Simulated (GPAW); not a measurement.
# Cost against accuracy in the optics of BeTe, part 2 of 2

Aim: to see which settings the spectrum of BeTe depends on, and what each costs. The cell comes from an older database entry, whose edges can differ from later determinations, mostly by under a per cent.

GPAW 26.7.0; DFT, PBE, plane-wave PAW (GPAW data sets), scalar-relativistic, RPA, optical limit.

So far. Step 6 (Scissors of 1.2 eV): ε∞ goes from 7.04 to 6.02 and the main peak goes from 5.07 to 6.27 eV, at about the same cost with the bands' step included (this step alone took 6.6 s, against 6.4 s).

The database entry behind the starting cell differs from later determinations by our own check (an axis about 1.5 % short against later determinations), so it need not match the best structure at ambient conditions.

## 7. Scissors of 1.6 eV (continued)

The Im ε has structure finer than the step of the table below, so its rows give means over 0.5 eV, whole bins alone (the curve runs from 0 to 14.0 eV). Peaks (eV: height): base run 5.08: 21.4, 5.87: 17.5; scissors of 1.6 eV 6.66: 21.4, 7.50: 17.5.

The runs together. Im ε against photon energy; means over each step:

```
photon energy (eV)  base run  scissors of 1.6 eV
               0.5    0.0313              0.0139
               1.0    0.0666              0.0287
               1.5     0.112              0.0455
               2.0     0.177              0.0660
               2.5     0.288              0.0925
               3.0     0.535               0.129
               3.5      1.69               0.185
               4.0      5.94               0.280
               4.5      10.0               0.482
               5.0      18.3                1.28
               5.5      14.3                5.00
               6.0      15.1                9.14
               6.5      9.09                17.2
               7.0      4.69                15.1
               7.5      4.21                15.7
               8.0      4.74                10.3
               8.5      3.52                5.34
               9.0      2.09                4.07
               9.5      1.86                5.02
              10.0      2.00                3.88
              10.5      1.59                2.30
              11.0      1.42                1.88
              11.5      1.22                2.07
              12.0     0.999                1.64
              12.5     0.818                1.50
              13.0     0.795                1.31
              13.5     0.814                1.06
```

ε∞ goes from 7.04 to 5.76 and the main peak goes from 5.07 to 6.67 eV, at about the same cost with the bands' step included (this step alone took 6.3 s, against 6.4 s).

## 8. Scissors of 2 eV

The gap is opened by hand; the transitions move up and the static response falls.

df.py

```python
from gpaw.response.df import DielectricFunction

df = DielectricFunction('full.gpw', frequencies={'type': 'nonlinear', 'domega0': 0.03, 'omega2': 8},
                        ecut=50,
                        eta=0.15,
                        nbands=37,
                        eshift=2.0,
                        txt='df.txt')
for direction in ['x']:
    df.get_dielectric_function(xc='RPA', direction=direction, filename=f'df_{direction}.csv')
```

On the command line:

```console
$ OMP_NUM_THREADS=1 python df.py
```

Elapsed: 6.3 s, on 1 thread of Arm Neoverse V1, shared host; peak memory 0.19 GiB.

This step gave:

```
electronic dielectric constant ε∞, mean over x, y and z (by symmetry where fewer were run) : 5.523
main peak of Im epsilon, first axis                                                        : 7.070 eV
```

The Im ε has structure finer than the step of the table below, so its rows give means over 0.25 eV, whole bins alone (the curve runs from 0 to 14.0 eV). Peaks (eV: height): base run 5.077: 21.4, 5.867: 17.5; scissors of 2 eV 7.097: 21.3, 7.907: 17.5.

The runs together. The Im ε by photon energy; means over each step:

```
photon energy (eV)  base run  scissors of 2 eV
              0.25    0.0154           0.00580
              0.50    0.0312            0.0117
              0.75    0.0480            0.0177
              1.00    0.0664            0.0240
              1.25    0.0870            0.0307
              1.50     0.111            0.0379
              1.75     0.140            0.0457
              2.00     0.176            0.0543
              2.25     0.222            0.0640
              2.50     0.285            0.0749
              2.75     0.376            0.0876
              3.00     0.520             0.102
              3.25     0.798             0.120
              3.50      1.55             0.141
              3.75      3.42             0.168
              4.00      6.05             0.202
              4.25      8.07             0.246
              4.50      9.69             0.308
              4.75      13.7             0.397
              5.00      19.7             0.541
              5.25      17.2             0.822
              5.50      13.5              1.58
              5.75      15.7              3.45
              6.00      15.6              6.08
              6.25      11.7              8.14
              6.50      9.12              9.75
              6.75      6.37              13.7
              7.00      4.52              19.8
              7.25      3.98              17.4
              7.50      3.99              13.6
              7.75      5.25              15.8
              8.00      4.71              15.8
              8.25      4.12              11.9
              8.50      3.60              9.27
              8.75      2.53              6.47
              9.00      2.08              4.62
              9.25      1.83              4.05
              9.50      1.84              4.06
              9.75      2.00              5.34
             10.00      2.06              4.80
             10.25      1.66              4.21
             10.50      1.56              3.68
             10.75      1.61              2.61
             11.00      1.36              2.14
             11.25      1.38              1.88
             11.50      1.21              1.89
             11.75      1.09              2.05
             12.00     0.998              2.12
             12.25     0.893              1.71
             12.50     0.798              1.60
             12.75     0.812              1.65
             13.00     0.794              1.41
             13.25     0.800              1.41
             13.50     0.842              1.25
             13.75     0.722              1.12
```

ε∞ goes from 7.04 to 5.52 and the main peak goes from 5.07 to 7.07 eV, at about the same cost with the bands' step included (this step alone took 6.3 s, against 6.4 s).

## 9. Cost and result

Times include the step that made the bands; memory is that of the last step alone.

Times are for 1 thread of Arm Neoverse V1, shared host. The series side by side:

```
no.                       run  electronic dielectric constant ε∞, mean over x, y and z (by symmetry where fewer were run)  main peak of Im epsilon, first axis (eV)     time  memory (GiB)
  1  dielectric function, RPA                                                                                       7.038                                     5.071  1.7 min          0.19
  2        scissors of 0.4 eV                                                                                       6.654                                     5.469  1.7 min          0.19
  3        scissors of 0.8 eV                                                                                       6.318                                     5.870  1.7 min          0.19
  4        scissors of 1.2 eV                                                                                       6.022                                     6.272  1.7 min          0.19
  5        scissors of 1.6 eV                                                                                       5.758                                     6.669  1.7 min          0.19
  6          scissors of 2 eV                                                                                       5.523                                     7.070  1.7 min          0.19
```

## 10. What came out

| Quantity | Value |
| --- | --- |
| electronic dielectric constant ε∞, mean over x, y and z (by symmetry where fewer were run) (RPA) | 7.04 |
| main peak of Im epsilon, first axis | 5.07 eV |

In words: ε∞ moves most in “scissors of 2 eV” (-22 %), “scissors of 1.6 eV” (-18 %) and “scissors of 1.2 eV” (-14 %). On the mesh the gap is 1.88 eV and the least direct gap 3.58 eV, so on this mesh the band edges lie at different points. Across the runs of step 9 the electronic dielectric constant ε∞, mean over x, y and z (by symmetry where fewer were run) runs from 5.52 (scissors of 2 eV) to 7.04 (dielectric function, RPA). Excitons and phonon-assisted transitions are missing; PBE gaps are as a rule too small, which pulls the onset down and ε∞ up. Spin-orbit coupling is left out although heavy atoms are present. The sum runs over mesh points, so small or evenly spaced maxima can still be ripples of the mesh.

[Machine, clock and banner lines and Python warnings are left out of the logs.]

[Logs are printed without paths, hosts, clocks, repeated set-up lines and the standing remarks that a program may print on its own settings, such as how far it seeks lower states.]

[Hosts, paths, dates, database ids (printed as entryN), source tags and the programs' standing remarks are cut or masked in the printed files.]
